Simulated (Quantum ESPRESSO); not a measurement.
Entries from a set of simulations; values are calculated unless marked as measured.

KMgF3 (Pm-3m): modes at Γ and the response to a field. The structure is cubic, space group Pm-3m (No. 221). Conventional cell: a = 4.053 Å, b = 4.053 Å, c = 4.053 Å, α = 90.00°, β = 90.00°, γ = 90.00°. Nearest to K lie 12 F at 2.87 Å. Nearest to Mg lie 6 F at 2.03 Å. Nearest to F lie 2 Mg at 2.03 Å and 4 K at 2.87 Å. Farther neighbours and most contacts between anions are not listed. The calculation used DFT PBE, scalar-relativistic, plane waves, GBRV ultrasoft pseudopotentials in Quantum ESPRESSO 7.5, with cutoff 55 Ry, 8×8×8 k-mesh, fixed occupations, response threshold 1.00e-18, field response on, q point (0, 0, 0) in one of its runs. The space group after relaxation is Pm-3m. The volume per atom is 13.3 Å³, the gap on the k-mesh is 6.95 eV and the highest optical zone-centre mode (no LO-TO term) is 425.9 cm⁻¹. The lowest optical zone-centre mode is 139.2 cm⁻¹ and the highest mode moved by the LO-TO term is 523.6 cm⁻¹. The mean high-frequency dielectric constant is 2.06. The largest Born charge in size (third of the trace) is 2.02 e and the mean static dielectric constant is 7.15. The imaginary optical modes at the zone centre (no q mesh in this session) are none. At the PBE level the optical modes of KMgF3 (Pm-3m) at the zone centre (no LO-TO term) run from 139 to 426 cm⁻¹. Along the directions run, the highest mode that the macroscopic field moves lies at 524 cm⁻¹. These are harmonic frequencies at zero temperature: anharmonic shifts and linewidths and thermal expansion are left out.

Measured cost of this study's runs, whether or not they are used above (PBE, KMgF3, 5 atoms), on shared hosts:

| program | run | k-mesh | cutoff | hardware | runs | wall time |
| --- | --- | --- | --- | --- | --- | --- |
| Quantum ESPRESSO's pw.x | SCF | 4×4×4 | 55 Ry | 4 MPI ranks of Arm Neoverse N1 | 1 | 12 s |
| Quantum ESPRESSO's pw.x | cell relaxation | 6×6×6 | 66 Ry | 4 MPI ranks of Arm Neoverse N1 | 1 | 2.2 min |
| Quantum ESPRESSO's pw.x | SCF | 8×8×8 | 55 Ry | 4 MPI ranks of Arm Neoverse N1 | 7 | 30 s to 3.2 min each |
| Quantum ESPRESSO's ph.x | phonons by linear response | 8×8×8 | 55 Ry | 4 MPI ranks of Arm Neoverse N1 | 1 | 23 min |
| Quantum ESPRESSO's dynmat.x | zone-centre modes, IR and Raman | 8×8×8 | 55 Ry | 1 thread of Arm Neoverse N1 | 2 | 0.47 to 0.5 s each |

Each time is that of one step. Some steps read the files of earlier runs, which need not all be listed here.

[Hosts, paths, dates, database ids (printed as entryN), source tags and the programs' standing remarks are cut or masked in the printed files.]
